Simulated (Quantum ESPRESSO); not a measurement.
# MnFeAs: parallel and opposed starts

Aim: find out which collinear order of MnFeAs costs least.

Method: PBE; plane waves with GBRV 1.5 PBE potentials, no spin-orbit coupling, in Quantum ESPRESSO 7.5.

This is a report of a sequence of runs, with most program output left out.

**1. Set-up**

It takes space group P4/nmm (No. 129, tetragonal). Conventional cell: a = 3.743 Å, b = 3.743 Å, c = 5.995 Å, α = 90.00°, β = 90.00°, γ = 90.00°. Mn has 5 As at 2.50 to 2.68 Å and 4 Fe at 2.72 Å nearest. Nearest to Fe lie 4 As at 2.41 Å and 4 Fe at 2.65 Å and 4 Mn at 2.72 Å. As has 4 Fe at 2.41 Å and 5 Mn at 2.50 to 2.68 Å nearest. Farther neighbours are not listed.

The cell comes from the Crystallography Open Database.

**2. Run 1 (ferro ++++)**

The signs are those of the starting moments on the seeded atoms, the atoms that are given a moment.

File pw.in:

```
&CONTROL
  calculation = 'scf'
  prefix = 'pwscf'
  outdir = './tmp'
  pseudo_dir = './pseudo'
  disk_io = 'nowf'
/
&SYSTEM
  ibrav = 0
  celldm(1) = 8
  nat = 6
  ntyp = 3
  ecutwfc = 40
  ecutrho = 280
  nbnd = 53
  occupations = 'smearing'
  smearing = 'fd'
  degauss = 0.00367493
  nspin = 2
  starting_magnetization(1) = 0.2333
  starting_magnetization(2) = 0.175
  starting_magnetization(3) = 0
/
&ELECTRONS
  conv_thr = 1.2d-08
  electron_maxstep = 150
  mixing_beta = 0.3
/
ATOMIC_SPECIES
Mn     54.9380 mn_pbe_v1.5.uspp.F.UPF
Fe     55.8450 fe_pbe_v1.5.uspp.F.UPF
As     74.9216 as_pbe_v1.uspp.F.UPF
CELL_PARAMETERS alat
   0.8841319889827    0.0000000000000    0.0000000000000
   0.0000000000000    0.8841319889827    0.0000000000000
   0.0000000000000    0.0000000000000    1.4160426499118
ATOMIC_POSITIONS crystal
Mn      0.0000000000    0.5000000000    0.3293000000
Mn      0.5000000000    0.0000000000    0.6707000000
Fe      0.0000000000    0.0000000000    0.0000000000
Fe      0.5000000000    0.5000000000    0.0000000000
As      0.0000000000    0.5000000000    0.7460000000
As      0.5000000000    0.0000000000    0.2540000000
K_POINTS automatic
8 8 8 0 0 0
```

Launch:

```sh
$ OMP_NUM_THREADS=1 mpirun -n 4 pw.x -nk 4 -in pw.in > pw.out
```

The job ended after 2.6 min (4 MPI ranks of Arm Neoverse V2, shared host; peak memory 0.73 GiB; 10 min of CPU time).

Spin moment in the atom's sphere by atom:

```csv
atom,spin moment in the atom's sphere (μB)
Mn1,3.22
Mn2,3.22
Fe3,0.90
Fe4,0.90
As5,-0.07
As6,-0.07
```

Read from the output:

| Item | Value |
| --- | --- |
| smearing term TS | 0.03589 eV |
| magnetization | 8.275 μB |
| absolute magnetization | 8.959 μB |
| final state | ferromagnetic |

**3. Start 2: antiferro +−+−**

File pw.in:

```
&CONTROL
  calculation = 'scf'
  prefix = 'pwscf'
  outdir = './tmp'
  pseudo_dir = './pseudo'
  disk_io = 'nowf'
/
&SYSTEM
  ibrav = 0
  celldm(1) = 8
  nat = 6
  ntyp = 5
  ecutwfc = 40
  ecutrho = 280
  nbnd = 47
  occupations = 'smearing'
  smearing = 'fd'
  degauss = 0.00367493
  nspin = 2
  starting_magnetization(1) = 0.2333
  starting_magnetization(2) = -0.2333
  starting_magnetization(3) = 0.175
  starting_magnetization(4) = -0.175
  starting_magnetization(5) = 0
/
&ELECTRONS
  conv_thr = 1.2d-08
  electron_maxstep = 150
  mixing_beta = 0.3
/
ATOMIC_SPECIES
Mn1    54.9380 mn_pbe_v1.5.uspp.F.UPF
Mn2    54.9380 mn_pbe_v1.5.uspp.F.UPF
Fe1    55.8450 fe_pbe_v1.5.uspp.F.UPF
Fe2    55.8450 fe_pbe_v1.5.uspp.F.UPF
As     74.9216 as_pbe_v1.uspp.F.UPF
CELL_PARAMETERS alat
   0.8841319889827    0.0000000000000    0.0000000000000
   0.0000000000000    0.8841319889827    0.0000000000000
   0.0000000000000    0.0000000000000    1.4160426499118
ATOMIC_POSITIONS crystal
Mn1     0.0000000000    0.5000000000    0.3293000000
Mn2     0.5000000000    0.0000000000    0.6707000000
Fe1     0.0000000000    0.0000000000    0.0000000000
Fe2     0.5000000000    0.5000000000    0.0000000000
As      0.0000000000    0.5000000000    0.7460000000
As      0.5000000000    0.0000000000    0.2540000000
K_POINTS automatic
8 8 8 0 0 0
```

Elapsed: 4.9 min, on 4 MPI ranks; peak memory 0.9 GiB.

Spin moment in the atom's sphere by atom:

```csv
atom,spin moment in the atom's sphere (μB)
Mn1,3.31
Mn2,-3.31
Fe3,0.92
Fe4,-0.93
As5,-0.01
As6,0.01
```

Read from the output:

```
smearing term TS       : 0.05399 eV
magnetization          : -0.005 μB
absolute magnetization : 9.246 μB
final state            : antiferromagnetic
```

**4. Start 3: antiferro q=(0,1/2,1/2) +−+−+−−+**

The cell is doubled to 12 atoms to hold this order. The wavevector q is in fractions of the reciprocal vectors of the crystal's primitive cell, as the cells of these inputs are built from it; moments change sign between cells as cos(2π q·R).

File pw.in:

```
&CONTROL
  calculation = 'scf'
  prefix = 'pwscf'
  outdir = './tmp'
  pseudo_dir = './pseudo'
  disk_io = 'nowf'
/
&SYSTEM
  ibrav = 0
  celldm(1) = 8
  nat = 12
  ntyp = 5
  ecutwfc = 40
  ecutrho = 280
  nbnd = 90
  occupations = 'smearing'
  smearing = 'fd'
  degauss = 0.00367493
  nspin = 2
  starting_magnetization(1) = 0.2333
  starting_magnetization(2) = -0.2333
  starting_magnetization(3) = 0.175
  starting_magnetization(4) = -0.175
  starting_magnetization(5) = 0
/
&ELECTRONS
  conv_thr = 2.4d-08
  electron_maxstep = 150
  mixing_beta = 0.3
/
ATOMIC_SPECIES
Mn1    54.9380 mn_pbe_v1.5.uspp.F.UPF
Mn2    54.9380 mn_pbe_v1.5.uspp.F.UPF
Fe1    55.8450 fe_pbe_v1.5.uspp.F.UPF
Fe2    55.8450 fe_pbe_v1.5.uspp.F.UPF
As     74.9216 as_pbe_v1.uspp.F.UPF
CELL_PARAMETERS alat
   0.8841319889827    0.0000000000000    0.0000000000000
   0.0000000000000    1.7682639779654    0.0000000000000
   0.0000000000000    0.8841319889827    1.4160426499118
ATOMIC_POSITIONS crystal
Mn1     0.0000000000    0.0853500000    0.3293000000
Mn2     0.0000000000    0.5853500000    0.3293000000
Mn1     0.5000000000    0.6646500000    0.6707000000
Mn2     0.5000000000    0.1646500000    0.6707000000
Fe1     0.0000000000    0.0000000000    0.0000000000
Fe2     0.0000000000    0.5000000000    0.0000000000
Fe2     0.5000000000    0.2500000000    0.0000000000
Fe1     0.5000000000    0.7500000000    0.0000000000
As      0.0000000000    0.8770000000    0.7460000000
As      0.0000000000    0.3770000000    0.7460000000
As      0.5000000000    0.8730000000    0.2540000000
As      0.5000000000    0.3730000000    0.2540000000
K_POINTS automatic
8 4 8 0 0 0
```

It took 21 min on 4 MPI ranks; peak memory 2 GiB.

Spin moment in the atom's sphere by atom:

```csv
atom,spin moment in the atom's sphere (μB)
Mn1,3.30
Mn2,-3.30
Mn3,3.30
Mn4,-3.30
Fe5,1.05
Fe6,-1.05
Fe7,-1.05
Fe8,1.05
As9,-0.03
As10,0.03
As11,-0.03
As12,0.03
```

Numbers from this step:

```yaml
smearing_term_ts: 0.1164 eV
magnetization: 0 μB
absolute_magnetization: 18.90 μB
final_state: antiferromagnetic
```

**5. Run 4, typed as antiferro q=(0,0,1/2) +−−++−+−**

This order needs a doubled cell of 12 atoms.

File pw.in:

```
&CONTROL
  calculation = 'scf'
  prefix = 'pwscf'
  outdir = './tmp'
  pseudo_dir = './pseudo'
  disk_io = 'nowf'
/
&SYSTEM
  ibrav = 0
  celldm(1) = 8
  nat = 12
  ntyp = 5
  ecutwfc = 40
  ecutrho = 280
  nbnd = 90
  occupations = 'smearing'
  smearing = 'fd'
  degauss = 0.00367493
  nspin = 2
  starting_magnetization(1) = 0.2333
  starting_magnetization(2) = -0.2333
  starting_magnetization(3) = 0.175
  starting_magnetization(4) = -0.175
  starting_magnetization(5) = 0
/
&ELECTRONS
  conv_thr = 2.4d-08
  electron_maxstep = 150
  mixing_beta = 0.3
/
ATOMIC_SPECIES
Mn1    54.9380 mn_pbe_v1.5.uspp.F.UPF
Mn2    54.9380 mn_pbe_v1.5.uspp.F.UPF
Fe1    55.8450 fe_pbe_v1.5.uspp.F.UPF
Fe2    55.8450 fe_pbe_v1.5.uspp.F.UPF
As     74.9216 as_pbe_v1.uspp.F.UPF
CELL_PARAMETERS alat
   0.8841319889827    0.0000000000000    0.0000000000000
   0.0000000000000    0.8841319889827    0.0000000000000
   0.0000000000000    0.0000000000000    2.8320852998235
ATOMIC_POSITIONS crystal
Mn1     0.0000000000    0.5000000000    0.1646500000
Mn2     0.0000000000    0.5000000000    0.6646500000
Mn2     0.5000000000    0.0000000000    0.3353500000
Mn1     0.5000000000    0.0000000000    0.8353500000
Fe1     0.0000000000    0.0000000000    0.0000000000
Fe2     0.0000000000    0.0000000000    0.5000000000
Fe1     0.5000000000    0.5000000000    0.0000000000
Fe2     0.5000000000    0.5000000000    0.5000000000
As      0.0000000000    0.5000000000    0.3730000000
As      0.0000000000    0.5000000000    0.8730000000
As      0.5000000000    0.0000000000    0.1270000000
As      0.5000000000    0.0000000000    0.6270000000
K_POINTS automatic
8 8 4 0 0 0
```

It took 15 min on 4 MPI ranks; peak memory 1.4 GiB; 61 min of CPU time.

Read from the output:

| Property | Result |
| --- | --- |
| smearing term TS | 0.04645 eV |
| magnetization | 0 μB |
| absolute magnetization | 17.21 μB |
| final state | antiferromagnetic |
| largest moment | 3.245 μB |

**6. Start 5: antiferro q=(1/2,1/2,1/2) +−+−+−+−**

The cell is doubled to 12 atoms to hold this order.

File pw.in:

```
&CONTROL
  calculation = 'scf'
  prefix = 'pwscf'
  outdir = './tmp'
  pseudo_dir = './pseudo'
  disk_io = 'nowf'
/
&SYSTEM
  ibrav = 0
  celldm(1) = 8
  nat = 12
  ntyp = 5
  ecutwfc = 40
  ecutrho = 280
  nbnd = 90
  occupations = 'smearing'
  smearing = 'fd'
  degauss = 0.00367493
  nspin = 2
  starting_magnetization(1) = 0.2333
  starting_magnetization(2) = -0.2333
  starting_magnetization(3) = 0.175
  starting_magnetization(4) = -0.175
  starting_magnetization(5) = 0
/
&ELECTRONS
  conv_thr = 2.4d-08
  electron_maxstep = 150
  mixing_beta = 0.3
/
ATOMIC_SPECIES
Mn1    54.9380 mn_pbe_v1.5.uspp.F.UPF
Mn2    54.9380 mn_pbe_v1.5.uspp.F.UPF
Fe1    55.8450 fe_pbe_v1.5.uspp.F.UPF
Fe2    55.8450 fe_pbe_v1.5.uspp.F.UPF
As     74.9216 as_pbe_v1.uspp.F.UPF
CELL_PARAMETERS alat
   1.7682639779654    0.0000000000000    0.0000000000000
   0.8841319889827    0.8841319889827    0.0000000000000
   0.8841319889827    0.0000000000000    1.4160426499118
ATOMIC_POSITIONS crystal
Mn1     0.5853500000    0.5000000000    0.3293000000
Mn2     0.0853500000    0.5000000000    0.3293000000
Mn1     0.9146500000    0.0000000000    0.6707000000
Mn2     0.4146500000    0.0000000000    0.6707000000
Fe1     0.0000000000    0.0000000000    0.0000000000
Fe2     0.5000000000    0.0000000000    0.0000000000
Fe1     0.0000000000    0.5000000000    0.0000000000
Fe2     0.5000000000    0.5000000000    0.0000000000
As      0.3770000000    0.5000000000    0.7460000000
As      0.8770000000    0.5000000000    0.7460000000
As      0.1230000000    0.0000000000    0.2540000000
As      0.6230000000    0.0000000000    0.2540000000
K_POINTS automatic
4 8 8 0 0 0
```

Run time: 14 min. Hardware: 4 MPI ranks; peak memory 1.6 GiB; 58 min of CPU time.

This step gave:

| Property | Result |
| --- | --- |
| smearing term TS | 0.08181 eV |
| magnetization | 0 μB |
| absolute magnetization | 20.63 μB |
| final state | antiferromagnetic |
| largest moment | 3.312 μB |

**7. Start 6: antiferro q=(0,0,1/2) +−−++−−+**

The cell is doubled to 12 atoms to hold this order.

File pw.in:

```
&CONTROL
  calculation = 'scf'
  prefix = 'pwscf'
  outdir = './tmp'
  pseudo_dir = './pseudo'
  disk_io = 'nowf'
/
&SYSTEM
  ibrav = 0
  celldm(1) = 8
  nat = 12
  ntyp = 5
  ecutwfc = 40
  ecutrho = 280
  nbnd = 90
  occupations = 'smearing'
  smearing = 'fd'
  degauss = 0.00367493
  nspin = 2
  starting_magnetization(1) = 0.2333
  starting_magnetization(2) = -0.2333
  starting_magnetization(3) = 0.175
  starting_magnetization(4) = -0.175
  starting_magnetization(5) = 0
/
&ELECTRONS
  conv_thr = 2.4d-08
  electron_maxstep = 150
  mixing_beta = 0.3
/
ATOMIC_SPECIES
Mn1    54.9380 mn_pbe_v1.5.uspp.F.UPF
Mn2    54.9380 mn_pbe_v1.5.uspp.F.UPF
Fe1    55.8450 fe_pbe_v1.5.uspp.F.UPF
Fe2    55.8450 fe_pbe_v1.5.uspp.F.UPF
As     74.9216 as_pbe_v1.uspp.F.UPF
CELL_PARAMETERS alat
   0.8841319889827    0.0000000000000    0.0000000000000
   0.0000000000000    0.8841319889827    0.0000000000000
   0.0000000000000    0.0000000000000    2.8320852998235
ATOMIC_POSITIONS crystal
Mn1     0.0000000000    0.5000000000    0.1646500000
Mn2     0.0000000000    0.5000000000    0.6646500000
Mn2     0.5000000000    0.0000000000    0.3353500000
Mn1     0.5000000000    0.0000000000    0.8353500000
Fe1     0.0000000000    0.0000000000    0.0000000000
Fe2     0.0000000000    0.0000000000    0.5000000000
Fe2     0.5000000000    0.5000000000    0.0000000000
Fe1     0.5000000000    0.5000000000    0.5000000000
As      0.0000000000    0.5000000000    0.3730000000
As      0.0000000000    0.5000000000    0.8730000000
As      0.5000000000    0.0000000000    0.1270000000
As      0.5000000000    0.0000000000    0.6270000000
K_POINTS automatic
8 8 4 0 0 0
```

Wall time 16 min (4 MPI ranks); peak memory 1.5 GiB.

This step gave:

```yaml
smearing_term_ts: 0.04647 eV
magnetization: 0 μB
absolute_magnetization: 17.21 μB
final_state: antiferromagnetic
largest_moment: 3.245 μB
```

The typed signs were not kept.

**8. Run 7 (no spin polarisation)**

File pw.in:

```
&CONTROL
  calculation = 'scf'
  prefix = 'pwscf'
  outdir = './tmp'
  pseudo_dir = './pseudo'
  disk_io = 'nowf'
/
&SYSTEM
  ibrav = 0
  celldm(1) = 8
  nat = 6
  ntyp = 3
  ecutwfc = 40
  ecutrho = 280
  nbnd = 47
  occupations = 'smearing'
  smearing = 'fd'
  degauss = 0.00367493
/
&ELECTRONS
  conv_thr = 1.2d-08
  electron_maxstep = 150
  mixing_beta = 0.3
/
ATOMIC_SPECIES
Mn     54.9380 mn_pbe_v1.5.uspp.F.UPF
Fe     55.8450 fe_pbe_v1.5.uspp.F.UPF
As     74.9216 as_pbe_v1.uspp.F.UPF
CELL_PARAMETERS alat
   0.8841319889827    0.0000000000000    0.0000000000000
   0.0000000000000    0.8841319889827    0.0000000000000
   0.0000000000000    0.0000000000000    1.4160426499118
ATOMIC_POSITIONS crystal
Mn      0.0000000000    0.5000000000    0.3293000000
Mn      0.5000000000    0.0000000000    0.6707000000
Fe      0.0000000000    0.0000000000    0.0000000000
Fe      0.5000000000    0.5000000000    0.0000000000
As      0.0000000000    0.5000000000    0.7460000000
As      0.5000000000    0.0000000000    0.2540000000
K_POINTS automatic
8 8 8 0 0 0
```

It took 91 s on 4 MPI ranks; peak memory 0.54 GiB; 6 min of CPU time.

This step gave:

```
smearing term TS : 0.08311 eV
final state      : non-magnetic (no spin polarisation)
```

**9. What a mistake does**

One input was spoiled on purpose, to see how the program answers.

pw.in, as its differences from that of step 8:

```diff
@@ -9,3 +9,2 @@
   ibrav = 0
-  celldm(1) = 8
   nat = 6
@@ -14,3 +13,3 @@
   ecutrho = 280
-  nbnd = 47
+  nbnd = 53
   occupations = 'smearing'
@@ -18,2 +17,6 @@
   degauss = 0.00367493
+  nspin = 2
+  starting_magnetization(1) = 0.2333
+  starting_magnetization(2) = 0.175
+  starting_magnetization(3) = 0
 /
@@ -21,3 +24,3 @@
   conv_thr = 1.2d-08
-  electron_maxstep = 150
+  electron_maxstep = 50
   mixing_beta = 0.3
@@ -28,6 +31,6 @@
 As     74.9216 as_pbe_v1.uspp.F.UPF
-CELL_PARAMETERS alat
-   0.8841319889827    0.0000000000000    0.0000000000000
-   0.0000000000000    0.8841319889827    0.0000000000000
-   0.0000000000000    0.0000000000000    1.4160426499118
+CELL_PARAMETERS bohr
+   3.7429000000    0.0000000000    0.0000000000
+   0.0000000000    3.7429000000    0.0000000000
+   0.0000000000    0.0000000000    5.9947000000
 ATOMIC_POSITIONS crystal
```

Wall time 21 s (4 MPI ranks); peak memory 0.27 GiB.

Convergence was reached, yet the input spoils the result.

The fault in the input: cell vectors in angstrom declared as bohr.

Side by side:

```csv
quantity,this run,same start on sound input,difference
largest moment (μB),0,3.2235,-3.22
magnetization (μB),0,8.275,-8.28
absolute magnetization (μB),0,8.959,-8.96
```

The two runs differ clearly in the largest moment: 0 μB against 3.22 μB.

**10. Energies of the orders**

An order is kept where moments of 0.15 μB or more survive with the typed signs; meshes match where a doubled cell samples the same k points as the first cell.

Orders:

```csv
start,final state,typed order kept,energy over the lowest (meV a seeded atom),largest site moment (μB),net moment (μB a cell of the first run),mesh matched,CPU time (s)
ferro ++++,ferromagnetic,yes,49.44,3.223,8.275,yes,627.1
antiferro +-+-,antiferromagnetic,yes,44.8,3.306,0.004524,yes,1183
"antiferro q=(0,1/2,1/2) +-+-+--+",antiferromagnetic,yes,59.16,3.296,0.001797,yes,5023
"antiferro q=(0,0,1/2) +--++-+-",antiferromagnetic,yes,0,3.245,0,yes,3689
"antiferro q=(1/2,1/2,1/2) +-+-+-+-",antiferromagnetic,yes,47.77,3.312,0,yes,3459
"antiferro q=(0,0,1/2) +--++--+",antiferromagnetic,no,0,3.245,0,yes,3924
no spin polarisation,non-magnetic,-,460.8,0,0,yes,362.9
```

**11. Summary of results**

* lowest state found: antiferromagnetic (from antiferro q=(0,0,1/2) +--++-+- and antiferro q=(0,0,1/2) +--++--+)
* largest site moment: 3.25 μB
* next state with moments: antiferromagnetic, 44.8 meV a seeded atom higher
* state without moments: 461 meV a seeded atom higher

Forming the moments gains more than four times the spread of the orders, as local moments do. 1 start left the typed signs, so such an energy belongs to the state reached, not the one typed. Only these 7 starts were compared; other wavevectors, canted and longer-period orders were not.

[Logs and program files are shortened in this print: banners, set-up blocks, solver, clock and traceback lines can be left out without a mark of their own.]

[Logs are printed without paths, hosts, clocks, repeated set-up lines and the standing remarks that a program may print on its own settings, such as how far it seeks lower states.]

[Hosts, paths, dates, database ids (printed as entryN), source tags and the programs' standing remarks are cut or masked in the printed files.]

[Where a cell is said to come from a database of computed structures, the database is the Materials Project.]
